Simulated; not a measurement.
## Screening in Ge3N4 (P6_3/m)

How strongly does Ge3N4 (P6_3/m) screen? Routes: perturbation theory, a sum over states and the RPA step of G0W0.

Method: linear response on PBE, plane waves, PAW.

Most raw output is cut from this account.

### Step 1. Starting point

Symmetry: P6_3/m, No. 176, hexagonal system. Conventional cell: a = 8.051 Å, b = 8.051 Å, c = 3.084 Å, α = 90.00°, β = 90.00°, γ = 120.00°. Nearest to Ge lie 4 N at 1.83 to 1.85 Å. N has 3 Ge at 1.83 Å nearest. N has 3 Ge at 1.84 to 1.85 Å nearest. Farther neighbours and most contacts between anions are not listed.

Structure file:

```cif
data_structure
_symmetry_space_group_name_H-M 'P6_3/m'
_symmetry_Int_Tables_number 176
_cell_length_a 8.0509
_cell_length_b 8.0509
_cell_length_c 3.0835
_cell_angle_alpha 90.000
_cell_angle_beta 90.000
_cell_angle_gamma 120.000
_cell_volume 173.09
loop_
_atom_site_label
_atom_site_type_symbol
_atom_site_symmetry_multiplicity
_atom_site_Wyckoff_symbol
_atom_site_fract_x
_atom_site_fract_y
_atom_site_fract_z
_atom_site_occupancy
Ge1 Ge 6 h 0.82915 0.23548 0.75000 1
N1 N 2 c 0.66667 0.33333 0.75000 1
N2 N 6 h 0.66963 0.97272 0.75000 1
```

The cell and positions are those that the Materials Project relaxed with its own functionals (PBE, PBE+U or r2SCAN), kept fixed. The default PAW set here is soft_2. Its files were made with PBE.

### Step 2. Response to a homogeneous field

The response to a uniform field gives ε∞, a yardstick for the screening that GW builds on its mesh.

This step: dielectric response by perturbation theory, PBE, plane waves, PAW.

input.yaml reads:

```yaml
crystal:
  lattice:
    - [8.0509314886, 0.0, 0.0]
    - [-4.0254657443, 6.9723111933, 0.0]
    - [0.0, 0.0, 3.08352139]
  atoms:
    - { symbol: Ge, position: [0.8291483, 0.2354845, 0.75] }
    - { symbol: Ge, position: [0.5936638, 0.8291483, 0.25] }
    - { symbol: Ge, position: [0.2354845, 0.4063362, 0.25] }
    - { symbol: Ge, position: [0.7645155, 0.5936638, 0.75] }
    - { symbol: Ge, position: [0.4063362, 0.1708517, 0.75] }
    - { symbol: Ge, position: [0.1708517, 0.7645155, 0.25] }
    - { symbol: "N", position: [0.66666667, 0.33333333, 0.75] }
    - { symbol: "N", position: [0.33333333, 0.66666667, 0.25] }
    - { symbol: "N", position: [0.6696316, 0.97271698, 0.75] }
    - { symbol: "N", position: [0.69691462, 0.6696316, 0.25] }
    - { symbol: "N", position: [0.97271698, 0.30308538, 0.25] }
    - { symbol: "N", position: [0.02728302, 0.69691462, 0.75] }
    - { symbol: "N", position: [0.3303684, 0.02728302, 0.25] }
    - { symbol: "N", position: [0.30308538, 0.3303684, 0.75] }
kpoints:
  mp_grid: { grid: [6, 6, 8] }
hamiltonian:
  xc: pbe
scf:
  occupations: { method: fixed }
dielectric: {}
```

Started as:

```console
$ dft run input.yaml --threads 2 --pin off --max-ram 92160MiB --backend cuda --events-out ev --progress --plain --runs-dir out --devices 1 --max-vram 13GiB  # rebuilt from the run's record
```

Wall time 2.5 min (1 × NVIDIA H100 80GB HBM3 (shared by 6 runs) with 2 threads of AMD EPYC 7R13 (Zen 3), shared host); peak memory 7.3 GiB.

This step gave:

* stated error of ε∞: 0.035

One over ε∞ averages 0.20, somewhat under the quarter of exact exchange in PBE0.

High-frequency dielectric tensor:

```
5.05 0.00 0.00
0.00 5.05 0.00
0.00 0.00 5.18
```

Born effective charge (e), principal values of the symmetric part by kind of site:

| atom | atoms with these values | low | middle | high | mean |
| --- | --- | --- | --- | --- | --- |
| Ge1 | 6 | 3.20 | 3.41 | 3.61 | 3.41 |
| N7 | 2 | -3.02 | -3.02 | -1.59 | -2.54 |
| N9 | 6 | -3.29 | -2.88 | -1.51 | -2.56 |

In full for N9:

```
-1.51 -0.04  0.00
-0.01 -3.29  0.00
 0.00  0.00 -2.88
```

### Step 3. Independent-particle spectrum

The independent-particle spectrum shows where the oscillator strength lies, before excitons and local fields.

This step: independent-particle optics on PBE, plane waves, PAW.

Edit input.yaml of step 2 so:

```diff
@@ -26,2 +26,4 @@
   occupations: { method: fixed }
-dielectric: {}
+  n_extra_bands: 118
+output:
+  optics: { e_range: [0, 25], de: 0.1, sigma: 0.2 }
```

Wall time 2.2 min (1 × NVIDIA H100 80GB HBM3 (shared by 6 runs) with 2 threads); peak memory 4.1 GiB; 3.5 min of CPU time.

This step gave:

* ε∞ without local fields (xx, yy, zz): 5.181, 5.181, 5.301
* electrons in the f-sum (xx, yy, zz): 61.86, 61.86, 61.94
* bands in the explicit sum (the static value is completed to all bands): 180

The sum gives ε∞ = 5.18 and 5.30 without local fields.

The ε₂ has structure finer than the step of the table below, so its rows give means over 1 eV, whole bins alone (the curve runs from 0 to 25 eV). Peaks (eV: height): xx=yy 7.2: 7.15, 8.1: 7.00, 9.5: 6.31; zz 8.0: 10.8.

Independent particles, no local fields, Gaussian width 0.2 eV. Table of ε₂ by photon energy; means over each step:

| photon energy (eV) | xx=yy | zz |
| --- | --- | --- |
| 1 | 0 | 0 |
| 2 | 4.0e-4 | 0.0449 |
| 3 | 0.329 | 0.674 |
| 4 | 1.70 | 0.832 |
| 5 | 3.63 | 1.76 |
| 6 | 3.89 | 4.45 |
| 7 | 5.51 | 7.12 |
| 8 | 6.30 | 9.34 |
| 9 | 5.69 | 6.15 |
| 10 | 5.65 | 5.71 |
| 11 | 4.68 | 4.71 |
| 12 | 4.00 | 3.15 |
| 13 | 3.19 | 2.84 |
| 14 | 2.35 | 2.59 |
| 15 | 1.94 | 2.15 |
| 16 | 1.64 | 1.51 |
| 17 | 1.11 | 1.00 |
| 18 | 0.990 | 0.709 |
| 19 | 0.738 | 0.603 |
| 20 | 0.596 | 0.457 |
| 21 | 0.478 | 0.375 |
| 22 | 0.398 | 0.314 |
| 23 | 0.352 | 0.332 |
| 24 | 0.305 | 0.291 |

Independent particles, no local fields, Gaussian width 0.2 eV. Loss function against photon energy; read off at these points:

| photon energy (eV) | xx=yy | zz |
| --- | --- | --- |
| 2.0 | 0 | 1.9e-5 |
| 3.0 | 0.00497 | 0.0187 |
| 4.0 | 0.0278 | 0.0215 |
| 5.0 | 0.0765 | 0.0278 |
| 6.0 | 0.0768 | 0.0391 |
| 7.0 | 0.0725 | 0.0778 |
| 8.0 | 0.111 | 0.0883 |
| 9.0 | 0.159 | 0.163 |
| 10.0 | 0.179 | 0.192 |
| 11.0 | 0.208 | 0.208 |
| 12.0 | 0.230 | 0.273 |
| 13.0 | 0.263 | 0.340 |
| 14.0 | 0.384 | 0.351 |
| 15.0 | 0.437 | 0.340 |
| 16.0 | 0.421 | 0.412 |
| 17.0 | 0.689 | 0.541 |
| 18.0 | 0.849 | 0.859 |
| 19.0 | 1.05 | 1.22 |
| 20.0 | 1.48 | 1.80 |
| 21.0 | 2.05 | 2.71 |
| 21.8 | 2.49 | 3.03 |
| 22.0 | 2.44 | 2.88 |
| 23.0 | 2.37 | 1.90 |
| 24.0 | 1.82 | 1.99 |
| 25.0 | 1.45 | 1.27 |

### Step 4. RPA screening from the G0W0 run

G0W0 replaces the xc potential by the self-energy, built once from these orbitals. Only a window of levels is corrected, while the sums run over the empty bands that the input names.

This step: G0W0 on PBE, plane waves, PAW.

Edit input.yaml of step 3 so:

```diff
@@ -21,3 +21,3 @@
 kpoints:
-  mp_grid: { grid: [6, 6, 8] }
+  mp_grid: { grid: [3, 3, 4] }
 hamiltonian:
@@ -26,4 +26,7 @@
   occupations: { method: fixed }
-  n_extra_bands: 118
-output:
-  optics: { e_range: [0, 25], de: 0.1, sigma: 0.2 }
+gw:
+  n_empty_bands: 795
+  ecut_chi: 160.0
+  qp_bands: [v4, c4]
+  qp_kpoints: band_edges
+  screening: { model: contour_deformation }
```

Wall time 39 s (1 × NVIDIA H100 80GB HBM3 (shared by 6 runs) with 2 threads); peak memory 2.4 GiB; 58 s of CPU time.

Numbers from this step:

```
bands summed                                 : 857
RPA ε∞ on this mesh (eigenvalues)            : 4.874, 4.874, 5.496
plane waves in the screening matrix          : 793
G0W0 gap on the mesh                         : 3.639 eV
k of the valence top                         : 0, 0, 0
k of the conduction bottom                   : 0, 0, 0
starting gap on the mesh                     : 2.161 eV
least direct G0W0 gap on the computed points : 3.639 eV
```

The gap on the mesh goes from 2.16 eV to 3.64 eV, a correction of +1.48 eV. Between the two edge states, bare exchange in place of the xc potential would open the gap by 9.06 eV, and correlation takes back 7.58 eV.

Mean over the mesh in bins of 0.25 1/Å. Static inverse dielectric function, diagonal against length of q+G:

| length of q+G (Å⁻¹) | static inverse dielectric function, diagonal |
| --- | --- |
| 0.30 | 0.231 |
| 0.57 | 0.280 |
| 0.77 | 0.325 |
| 1.01 | 0.383 |
| 1.24 | 0.443 |
| 1.50 | 0.506 |
| 1.75 | 0.564 |
| 2.00 | 0.619 |
| 2.24 | 0.665 |
| 2.51 | 0.712 |
| 2.76 | 0.750 |
| 3.00 | 0.782 |
| 3.25 | 0.810 |
| 3.50 | 0.835 |
| 3.75 | 0.855 |
| 4.00 | 0.874 |
| 4.25 | 0.891 |
| 4.50 | 0.907 |
| 4.75 | 0.921 |
| 5.00 | 0.933 |
| 5.25 | 0.944 |
| 5.51 | 0.954 |
| 5.75 | 0.962 |
| 6.01 | 0.969 |
| 6.26 | 0.974 |
| 6.42 | 0.978 |

### Step 5. The values together

Times are wall times on 1 × NVIDIA H100 80GB HBM3 (shared by 6 runs) with 2 threads of AMD EPYC 7R13 (Zen 3), shared host, good to a factor of about two.

| method | mesh | ε∞, low | middle | high | mean | time |
| --- | --- | --- | --- | --- | --- | --- |
| perturbation theory (local fields and xc kernel) | 6×6×8 (response on 432 points) | 5.05 | 5.05 | 5.18 | 5.09 | 2.5 min |
| sum over states (no local fields) | 6×6×8 | 5.18 | 5.18 | 5.30 | 5.22 | 2.2 min |
| RPA with local fields, on the GW mesh | 3×3×4 | 4.87 | 4.87 | 5.50 | 5.08 | 39 s |

### Step 6. Results

```
perturbation theory (local fields and xc kernel) : 5.05, 5.05, 5.18
sum over states (no local fields)                : 5.18, 5.18, 5.30
RPA with local fields, on the GW mesh            : 4.87, 4.87, 5.50
```

Mean Born effective charge: Ge1 3.41, N7 -2.54, N9 -2.56 e. The most distinct maxima of the ε₂ (xx=yy) lie at 7.2, 8.1 and 9.5 eV, the highest at 7.2 eV. The loss function (xx=yy) has its highest peak at 21.8 eV. The sum without local fields gives 5.22 in the mean against 5.09 by perturbation theory; local fields lower ε∞ and the xc kernel gives part of it back, though the sum also carries the error of its own mesh. The RPA values on the 3×3×4 mesh average 1.00 times those of perturbation theory (means 5.08 and 5.09). Without the xc kernel RPA should lie a little lower; here the means agree. PBE usually puts the gap too low, which tends to raise ε∞. Ions are clamped, so the lattice part of the static constant is not in these numbers.

[Paths, hosts, dates, memory and timing lines, banners, echoed tables and standing remarks are left out of the program output.]

[Logs are printed without paths, hosts, clocks, repeated set-up lines and the standing remarks that a program may print on its own settings, such as how far it seeks lower states.]

[Runs of the session that timed out or met a known fault of the program may be left out.]

[Cells called generated may have been cut or substituted from an entry of the Crystallography Open Database or the Materials Project.]

[Hosts, paths, dates, database ids (printed as entryN), source tags and the programs' standing remarks are cut or masked in the printed files.]
